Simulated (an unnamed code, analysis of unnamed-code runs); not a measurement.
## S_Zn (0) in a 56-atom cell of Al2ZnS4 (Fd-3m)

Wanted: the geometry of S_Zn at charge 0 in Al2ZnS4 (Fd-3m), and the states that it brings. We take a cell of 56 host atoms with 1 Zn taken out and 1 S put in.

Calculated with the unnamed code; plane-wave PAW DFT, PBEsol; relaxation and single points of a defect supercell.

**1. The starting structure**

The cell holds 56 atoms: 16 Al, 7 Zn and 33 S. Its edges and angles: a = 9.974 Å, b = 9.974 Å, c = 9.974 Å, α = 90.0°, β = 90.0°, γ = 90.0°. It derives from Al2ZnS4 (space group Fd-3m). Nearest the centre at fractional (0.750, 0.750, 0.250): S20 at 0.00 Å, S56 at 2.32 Å, S52 at 2.32 Å, S28 at 2.32 Å, S36 at 2.32 Å, Al15 at 4.13 Å, Al2 at 4.13 Å, Al3 at 4.13 Å.

Known beforehand: the electronic dielectric constant, 6.54, and the static one, 11.03, from a response run on this crystal (DFPT, PBEsol) at that run's own cell.

The cell's shortest repeat is 10.0 Å.

**2. Geometry, PBEsol**

Each atom starts 0.05 Å or so off its site in a random direction: a symmetric start keeps its symmetry, and would miss off-centre moves and Jahn–Teller distortions. Forces are taken at the zone centre alone.

q0.relax_smeared/input.yaml reads:

```yaml
crystal:
  lattice:
    - [9.97351626, 0.0, 0.0]
    - [0.0, 9.97351626, 0.0]
    - [0.0, 0.0, 9.97351626]
  atoms:
    - { symbol: Al, position: [0.375, 0.375, 0.625] }
    - { symbol: Al, position: [0.375, 0.875, 0.125] }
    - { symbol: Al, position: [0.875, 0.375, 0.125] }
    - { symbol: Al, position: [0.875, 0.875, 0.625] }
    - { symbol: Al, position: [0.375, 0.125, 0.875] }
    - { symbol: Al, position: [0.375, 0.625, 0.375] }
    - { symbol: Al, position: [0.875, 0.125, 0.375] }
    - { symbol: Al, position: [0.875, 0.625, 0.875] }
    - { symbol: Al, position: [0.125, 0.125, 0.625] }
    - { symbol: Al, position: [0.125, 0.625, 0.125] }
    - { symbol: Al, position: [0.625, 0.125, 0.125] }
    - { symbol: Al, position: [0.625, 0.625, 0.625] }
    - { symbol: Al, position: [0.125, 0.375, 0.875] }
    - { symbol: Al, position: [0.125, 0.875, 0.375] }
    - { symbol: Al, position: [0.625, 0.375, 0.375] }
    - { symbol: Al, position: [0.625, 0.875, 0.875] }
    - { symbol: Zn, position: [0.25, 0.25, 0.25] }
    - { symbol: Zn, position: [0.25, 0.75, 0.75] }
    - { symbol: Zn, position: [0.75, 0.25, 0.75] }
    - { symbol: S, position: [0.75, 0.75, 0.25] }
    - { symbol: Zn, position: [0.0, 0.0, 0.0] }
    - { symbol: Zn, position: [0.0, 0.5, 0.5] }
    - { symbol: Zn, position: [0.5, 0.0, 0.5] }
    - { symbol: Zn, position: [0.5, 0.5, 0.0] }
    - { symbol: S, position: [0.38407402, 0.11592598, 0.11592598] }
    - { symbol: S, position: [0.38407402, 0.61592598, 0.61592598] }
    - { symbol: S, position: [0.88407402, 0.11592598, 0.61592598] }
    - { symbol: S, position: [0.88407402, 0.61592598, 0.11592598] }
    - { symbol: S, position: [0.36592598, 0.36592598, 0.86592598] }
    - { symbol: S, position: [0.36592598, 0.86592598, 0.36592598] }
    - { symbol: S, position: [0.86592598, 0.36592598, 0.36592598] }
    - { symbol: S, position: [0.86592598, 0.86592598, 0.86592598] }
    - { symbol: S, position: [0.38407402, 0.38407402, 0.38407402] }
    - { symbol: S, position: [0.38407402, 0.88407402, 0.88407402] }
    - { symbol: S, position: [0.88407402, 0.38407402, 0.88407402] }
    - { symbol: S, position: [0.88407402, 0.88407402, 0.38407402] }
    - { symbol: S, position: [0.36592598, 0.13407402, 0.63407402] }
    - { symbol: S, position: [0.36592598, 0.63407402, 0.13407402] }
    - { symbol: S, position: [0.86592598, 0.13407402, 0.13407402] }
    - { symbol: S, position: [0.86592598, 0.63407402, 0.63407402] }
    - { symbol: S, position: [0.13407402, 0.36592598, 0.63407402] }
    - { symbol: S, position: [0.13407402, 0.86592598, 0.13407402] }
    - { symbol: S, position: [0.63407402, 0.36592598, 0.13407402] }
    - { symbol: S, position: [0.63407402, 0.86592598, 0.63407402] }
    - { symbol: S, position: [0.13407402, 0.13407402, 0.86592598] }
    - { symbol: S, position: [0.13407402, 0.63407402, 0.36592598] }
    - { symbol: S, position: [0.63407402, 0.13407402, 0.36592598] }
    - { symbol: S, position: [0.63407402, 0.63407402, 0.86592598] }
    - { symbol: S, position: [0.11592598, 0.38407402, 0.11592598] }
    - { symbol: S, position: [0.11592598, 0.88407402, 0.61592598] }
    - { symbol: S, position: [0.61592598, 0.38407402, 0.61592598] }
    - { symbol: S, position: [0.61592598, 0.88407402, 0.11592598] }
    - { symbol: S, position: [0.11592598, 0.11592598, 0.38407402] }
    - { symbol: S, position: [0.11592598, 0.61592598, 0.88407402] }
    - { symbol: S, position: [0.61592598, 0.11592598, 0.88407402] }
    - { symbol: S, position: [0.61592598, 0.61592598, 0.38407402] }
  host:
    repeats: [1, 1, 1]
    atoms:
      - { symbol: Al, position: [0.375, 0.375, 0.625] }
      - { symbol: Al, position: [0.375, 0.875, 0.125] }
      # ... 54 more atoms of the perfect host
basis:
  ecutwfc: 420
  xc_grid: 2
hamiltonian:
  xc: pbesol
  pseudopotentials: { kind: paw, paw: { folder: soft_1 }, xc_functional: pbe }
kpoints:
  mp_grid: { grid: [1, 1, 1] }
scf:
  occupations: { method: fermi_dirac, width: 0.01 }
  max_iter: 60
output:
  forces: true
  charged_corrections:
    epsilon: 6.54
    static_epsilon: 11.03
    defect_position: [0.75, 0.75, 0.25]
relax:
  f_tol: 0.01
  max_steps: 80
  random_displacement: { amplitude: 0.05, seed: 9093 }
checkpoint:
  write: "../q0.relax_smeared.run"
  compress: false
  write_wavefunctions: true
  write_every: 100000
```

On the command line:

```console
$ dft run input.yaml --threads 4 --pin off --max-ram 7536MiB --backend cpu --events-out ev --progress --plain --runs-dir out
```

Numbers of over 12 decimals in the logs are rounded to 6 here.

Output:

```text
[... repeated set-up lines and file paths are left out, and long positions are rounded to six places ...]
Engine: dft, aarch64-unknown-linux-gnu
Pseudopotentials: kind: paw
Pseudopotential: Al, paw, valence charge 3, recommended cutoff 420 eV (normal), soft_1/Al.paw
Pseudopotential: Zn, paw, valence charge 12, recommended cutoff 420 eV (normal), soft_1/Zn.paw
Pseudopotential: S, paw, valence charge 6, recommended cutoff 420 eV (normal), soft_1/S.paw
Functional definition: PBEsol
  exchange = pbesol_x
  correlation = pbesol_c
Crystal: 56 atoms, lattice volume = 992.076 Å³
Basis set: ecut = 420 eV, 19381 PW (Γ), exchange–correlation on 144×144×144 points (8 copies of the dense FFT grid, shifted against one another)
Bands: 221, of which v1, the nominal top of the filled ones, is band 165 counted from 1 (164 counted from 0)
Symmetry: 1 space group operations
k-points: 1
Non-local potential: Al, projectors of the file, l = 0: 2, l = 1: 2, l = 2: 1
Non-local potential: Zn, projectors of the file, l = 0: 2, l = 1: 2, l = 2: 3, l = 3: 1
Non-local potential: S, projectors of the file, l = 0: 2, l = 1: 2, l = 2: 1
PAW form: soft (Blöchl's): semilocal exchange-correlation on the pseudo side does not see the compensation charge
PAW frozen core: Al, regenerated for the run's functional, and the local potential with it (the file was generated under x = pbe(κ = 0.804, μ = 0.219515), c = pbe(β = 0.066725))
PAW frozen core: Zn, regenerated for the run's functional, and the local potential with it (the file was generated under x = pbe(κ = 0.804, μ = 0.219515), c = pbe(β = 0.066725))
PAW frozen core: S, regenerated for the run's functional, and the local potential with it (the file was generated under x = pbe(κ = 0.804, μ = 0.219515), c = pbe(β = 0.066725))
PAW one-centre angular grid: Al, 110 points (default); XC on 64 Gauss nodes
PAW one-centre angular grid: Zn, 590 points (default); XC on 64 Gauss nodes
PAW one-centre angular grid: S, 110 points (default); XC on 64 Gauss nodes
Initial density: superposition of atomic densities (chi_scale 0.1, normalization cell, long waves kept (reshape's long-wave potential 0.38 eV rms))
Initial wavefunctions: pseudopotential atomic-orbital guess
Functional: x = pbesol(κ = 0.804, μ = 0.123457), c = pbesol(β = 0.046)
SCF iter   1: F=—  HF=-60623.947698 eV  |F-HF|=—  |Δ(HF+E_count)|=         —  Δρ=5.43e-2  dr2=5.48e1  ethr=3.10e-3  ⟨swp⟩=11.0  Hψ=1433  notcnv=0  defer=35
preconditioner: auto → Resta (q_TF=auto, 2.271 Å⁻¹)  ε∞=4.7  [insulator: Δε(μ)=0.058 eV  Ē_g=11.075 eV  σ=0.010 eV  W_gap=0.90  n_scr=178 (ndim 8)  ℏωp=21.4 eV  f_vac=0.000  D(μ)=21.21/eV (n_scr^D=122)  ε∞_Penn≈4.7]
SCF iter   2: F=—  HF=-60615.088304 eV  |F-HF|=—  |Δ(HF+E_count)|=    8.86e0  Δρ=2.24e-2  dr2=8.15e0  ethr=3.10e-3  ⟨swp⟩=3.0  Hψ=401  notcnv=0  defer=48
SCF iter   3: F=—  HF=-60613.336019 eV  |F-HF|=—  |Δ(HF+E_count)|=    1.75e0  Δρ=1.25e-2  dr2=1.39e0  ethr=2.47e-3  ⟨swp⟩=3.0  Hψ=398  notcnv=0  defer=50
SCF iter   4: F=—  HF=-60612.992225 eV  |F-HF|=—  |Δ(HF+E_count)|=   3.44e-1  Δρ=7.13e-3  dr2=4.67e-1  ethr=4.20e-4  ⟨swp⟩=3.0  Hψ=314  notcnv=0  defer=50
SCF iter   5: F=—  HF=-60613.025681 eV  |F-HF|=—  |Δ(HF+E_count)|=   3.35e-2  Δρ=8.66e-3  dr2=9.13e-1  ethr=1.42e-4  ⟨swp⟩=2.0  Hψ=426  notcnv=0  defer=50
SCF iter   6: F=—  HF=-60612.975642 eV  |F-HF|=—  |Δ(HF+E_count)|=   5.00e-2  Δρ=2.48e-3  dr2=5.98e-2  ethr=1.42e-4  ⟨swp⟩=2.0  Hψ=175  notcnv=0  defer=50
SCF iter   7: F=—  HF=-60612.971694 eV  |F-HF|=—  |Δ(HF+E_count)|=   3.95e-3  Δρ=8.30e-4  dr2=7.92e-3  ethr=1.81e-5  ⟨swp⟩=2.0  Hψ=178  notcnv=0  defer=50
SCF iter   8: F=—  HF=-60612.972591 eV  |F-HF|=—  |Δ(HF+E_count)|=   8.97e-4  Δρ=2.69e-4  dr2=7.46e-4  ethr=2.40e-6  ⟨swp⟩=2.0  Hψ=342  notcnv=0  defer=50
SCF iter   9: F=—  HF=-60612.974010 eV  |F-HF|=—  |Δ(HF+E_count)|=   1.42e-3  Δρ=1.65e-4  dr2=4.39e-4  ethr=2.26e-7  ⟨swp⟩=2.0  Hψ=336  notcnv=0  defer=50
SCF iter  10: F=—  HF=-60612.974097 eV  |F-HF|=—  |Δ(HF+E_count)|=   8.66e-5  Δρ=8.93e-5  dr2=1.37e-4  ethr=1.33e-7  ⟨swp⟩=2.0  Hψ=172  notcnv=0  defer=50
SCF iter  11: F=—  HF=-60612.974119 eV  |F-HF|=—  |Δ(HF+E_count)|=   2.26e-5  Δρ=2.66e-5  dr2=1.31e-5  ethr=4.17e-8  ⟨swp⟩=2.0  Hψ=214  notcnv=0  defer=50
SCF iter  12: F=-60612.974120 eV  HF=-60612.974122 eV  |F-HF|=1.72e-6  |Δ(HF+E_count)|=   2.60e-6  Δρ=1.68e-5  dr2=1.95e-6  ethr=7.58e-10  ⟨swp⟩=4.0  Hψ=860  notcnv=0
SCF 1 converged in 12 iterations: F = -60612.974120 eV  dr2 = 1.95e-6
  greatest PAW one-centre occupation: 0.984 electrons in one spin orbital (limit 2), on the Zn atom at site 17 (counted from 0), in its partial waves of l = 2
relax step   1: F+E_penalty+E_count = -60612.97412023 eV  Δ(F+E_penalty+E_count) = +0.000e0 eV  max|allowed force component| = 3.451e0 eV/Å  Δτ_max = 0.0000 Å  (12 SCF iters, dr2 threshold 2.50e-6 eV, accepted)
[... the SCF cycles and remarks between the steps are left out from here to the last step ...]
relax step   2: F+E_penalty+E_count = -60614.32565560 eV  Δ(F+E_penalty+E_count) = -1.352e0 eV  max|allowed force component| = 2.522e0 eV/Å  Δτ_max = 0.1947 Å  (6 SCF iters, dr2 threshold 1.00e-4 eV, accepted)
relax step   3: F+E_penalty+E_count = -60615.04153896 eV  Δ(F+E_penalty+E_count) = -7.159e-1 eV  max|allowed force component| = 1.058e0 eV/Å  Δτ_max = 0.1940 Å  (6 SCF iters, dr2 threshold 1.00e-4 eV, accepted)
relax step   4: F+E_penalty+E_count = -60615.36388492 eV  Δ(F+E_penalty+E_count) = -3.223e-1 eV  max|allowed force component| = 4.953e-1 eV/Å  Δτ_max = 0.1951 Å  (6 SCF iters, dr2 threshold 1.00e-4 eV, accepted)
relax step   5: F+E_penalty+E_count = -60615.44962395 eV  Δ(F+E_penalty+E_count) = -8.574e-2 eV  max|allowed force component| = 3.000e-1 eV/Å  Δτ_max = 0.1324 Å  (6 SCF iters, dr2 threshold 4.32e-5 eV, accepted)
relax step   6: F+E_penalty+E_count = -60615.47317119 eV  Δ(F+E_penalty+E_count) = -2.355e-2 eV  max|allowed force component| = 1.833e-1 eV/Å  Δτ_max = 0.1246 Å  (6 SCF iters, dr2 threshold 1.97e-5 eV, accepted)
relax step   7: F+E_penalty+E_count = -60615.48629919 eV  Δ(F+E_penalty+E_count) = -1.313e-2 eV  max|allowed force component| = 1.029e-1 eV/Å  Δτ_max = 0.0511 Å  (6 SCF iters, dr2 threshold 1.23e-5 eV, accepted)
relax step   8: F+E_penalty+E_count = -60615.49137694 eV  Δ(F+E_penalty+E_count) = -5.078e-3 eV  max|allowed force component| = 2.432e-2 eV/Å  Δτ_max = 0.0183 Å  (6 SCF iters, dr2 threshold 3.33e-6 eV, accepted)
SCF iter   1: F=—  HF=-60615.491094 eV  |F-HF|=—  |Δ(HF+E_count)|=         —  Δρ=2.60e-4  dr2=5.96e-4  ethr=1.66e-6  ⟨swp⟩=6.0  Hψ=663  notcnv=0  defer=50
SCF iter   2: F=—  HF=-60615.490970 eV  |F-HF|=—  |Δ(HF+E_count)|=   1.24e-4  Δρ=1.36e-4  dr2=1.12e-4  ethr=1.81e-7  ⟨swp⟩=2.0  Hψ=346  notcnv=0  defer=50
SCF iter   3: F=—  HF=-60615.490958 eV  |F-HF|=—  |Δ(HF+E_count)|=   1.18e-5  Δρ=2.82e-5  dr2=8.48e-6  ethr=3.40e-8  ⟨swp⟩=3.0  Hψ=304  notcnv=0  defer=50
SCF iter   4: F=—  HF=-60615.491858 eV  |F-HF|=—  |Δ(HF+E_count)|=   8.99e-4  Δρ=9.33e-6  dr2=8.09e-7  ethr=2.57e-9  ⟨swp⟩=2.0  Hψ=336  notcnv=0  defer=50
SCF iter   5: F=—  HF=-60615.491858 eV  |F-HF|=—  |Δ(HF+E_count)|=   9.37e-8  Δρ=8.97e-6  dr2=4.46e-7  ethr=3.03e-11  ⟨swp⟩=6.0  Hψ=890  notcnv=0
SCF iter   6: F=-60615.491858 eV  HF=-60615.491858 eV  |F-HF|=1.12e-8  |Δ(HF+E_count)|=   1.99e-7  Δρ=1.61e-6  dr2=2.65e-8  ethr=3.03e-11  ⟨swp⟩=4.0  Hψ=829  notcnv=0
SCF 9 converged in 6 iterations: F = -60615.491858 eV  dr2 = 2.65e-8
relax step   9: F+E_penalty+E_count = -60615.49185760 eV  Δ(F+E_penalty+E_count) = -4.807e-4 eV  max|allowed force component| = 4.022e-3 eV/Å  Δτ_max = 0.0066 Å  (6 SCF iters, accepted)
NSCF: frozen V_eff on 1 k-points
the band table was solved once a step of the walk had ended and its energy, with any forces and stress, was formed, with the checks that follow a solve (1122 applications of the Hamiltonian). They found nothing against the state; [...]
SCF converged after 6 iterations
Free energy (F): -60615.491858 eV
Harris-Foulkes:  -60615.491858 eV  (|F-HF|=1.12e-8)
Internal energy: -60615.491858 eV  (E = F + TS)
E sigma→0 (E₀):  -60615.491858 eV
Fermi energy:    7.344556 eV
--- Per-component energies (eV) ---
  E_band       = 294.322051
  E_kinetic    = 4964.430411
  E_local      = -20170.092470  (includes V_loc(G=0)·N_el)
  E_nonlocal   = 7034.076254
  E_hartree    = 7687.592575
  E_xc         = -4082.455086
  E_vxc        = -3601.832929  (∫ρ·V_xc dr)
  E_paw        = -39868.391141  (= ΣΔE_a)
  E_vpaw       = -3307.444584  (= ΣTr[D̂ρ^β])
  E_aug_tail   = -0.001693  (compensation charges beyond the density's cutoff)
  E_ewald      = -16188.582753
  E_core_change = 7.932045  (= ΣΔE_core)
  E_smearing   = -0.000000  (= −TS)
  E_closure    = 0.000000  (closes the sum)
  Σ components = -60615.491858   (vs F -60615.491858, Δ=0.00e0)
--- Forces (eV/Å), atoms counted from 1 ---
  atom   1  Al     0.00000402     0.00057227    -0.00178387
  atom   2  Al     0.00274619     0.00072450     0.00068463
  atom   3  Al     0.00240771    -0.00133285     0.00177959
  [... 4 atoms left out ...]
  atom   8  Al     0.00363301     0.00028261    -0.00002246
  [... 6 atoms left out ...]
  atom  15  Al     0.00091468     0.00011799    -0.00034619
  atom  16  Al     0.00154097    -0.00059793    -0.00005500
  [... 3 atoms left out ...]
  atom  20  S     -0.00202011     0.00016918    -0.00051102
  [... 7 atoms left out ...]
  atom  28  S     -0.00173376    -0.00171124    -0.00020937
  [... 7 atoms left out ...]
  atom  36  S      0.00099829     0.00068841     0.00145051
  [... 15 atoms left out ...]
  atom  52  S     -0.00402201    -0.00153904     0.00043689
  [... 3 atoms left out ...]
  atom  56  S     -0.00154564     0.00020033     0.00037291
  max |Σ_I F_I| component: 3.03e-5 eV/Å
--- Band table (eV) ---
  k-point 0: bands = ["-8.3527", "-7.4662", "-7.1168", "-7.1152", [... 213 left out ...] "13.4542", "13.4545", "13.5055", "13.5452"]
--- Relaxed structure (9 steps of the walk, 9 accepted, 0 SCFs on fresh bases) ---
  F+E_penalty+E_count = -60615.49185760 eV   max|allowed force component| = 4.022e-3 eV/Å
  atoms:
    - { symbol: Al, position: [0.376225, 0.375965, 0.625530] }
    - { symbol: Al, position: [0.369421, 0.876473, 0.124185] }
    - { symbol: Al, position: [0.876713, 0.369217, 0.124148] }
    [... 4 atoms left out ...]
    - { symbol: Al, position: [0.876670, 0.623830, 0.869401] }
    [... 6 atoms left out ...]
    - { symbol: Al, position: [0.624038, 0.369155, 0.376917] }
    - { symbol: Al, position: [0.624065, 0.876492, 0.869444] }
    [... 3 atoms left out ...]
    - { symbol: S, position: [0.708224, 0.707946, 0.208224] }
    [... 7 atoms left out ...]
    - { symbol: S, position: [0.889691, 0.610590, 0.110729] }
    [... 7 atoms left out ...]
    - { symbol: S, position: [0.888351, 0.888169, 0.388437] }
    [... 15 atoms left out ...]
    - { symbol: S, position: [0.610870, 0.889423, 0.110783] }
    [... 3 atoms left out ...]
    - { symbol: S, position: [0.610634, 0.610423, 0.389864] }
```

Run time: 46 s. Hardware: 4 threads of Arm Neoverse V2, shared host; peak memory 1 GiB; 2.7 min of CPU time.

Step by step:

```csv
step,energy less that of the first step (eV),largest force component (eV/Å)
1,0.0000,3.4508
2,-1.3515,2.5217
3,-2.0674,1.0582
4,-2.3898,0.4953
5,-2.4755,0.3000
6,-2.4991,0.1833
7,-2.5122,0.1029
8,-2.5173,0.0243
9,-2.5177,0.0040
```

The atoms that moved most (Å, from the sites as typed, ahead of the random displacement, the mean shift of all atoms taken out):

```csv
atom,dx,dy,dz,length
S20,-0.417,-0.417,-0.418,0.722
S56,-0.053,-0.052,0.057,0.094
S28,0.056,-0.051,-0.053,0.092
S52,-0.050,0.056,-0.052,0.091
Al4,0.045,0.046,-0.042,0.077
Al14,-0.042,0.046,0.045,0.076
Al7,0.046,-0.041,0.045,0.076
Al11,0.029,0.063,0.028,0.075
```

The largest force component ends at 0.0040 eV/Å, within the tolerance of 0.01 eV/Å. The energy fell by 2.52 eV, counted from the randomly displaced start.

Neighbours of S20 at the end:

```csv
atom,distance (Å)
S52,2.272
S28,2.272
S56,2.275
S36,3.113
S43,3.545
S48,3.545
S38,3.546
Zn24,3.585
```

(Continued in part 2 of 2.)

[Logs are printed without paths, hosts, clocks, repeated set-up lines and the standing remarks that a program may print on its own settings, such as how far it seeks lower states.]

[Hosts, paths, dates, database ids (printed as entryN), source tags and the programs' standing remarks are cut or masked in the printed files.]

[A defect's name tells the site on which it was built; relaxed atoms can leave that site.]

[For some hosts the program warned that the k-mesh of the response run may be too coarse for force constants and the static dielectric constant; such warnings are not shown here.]
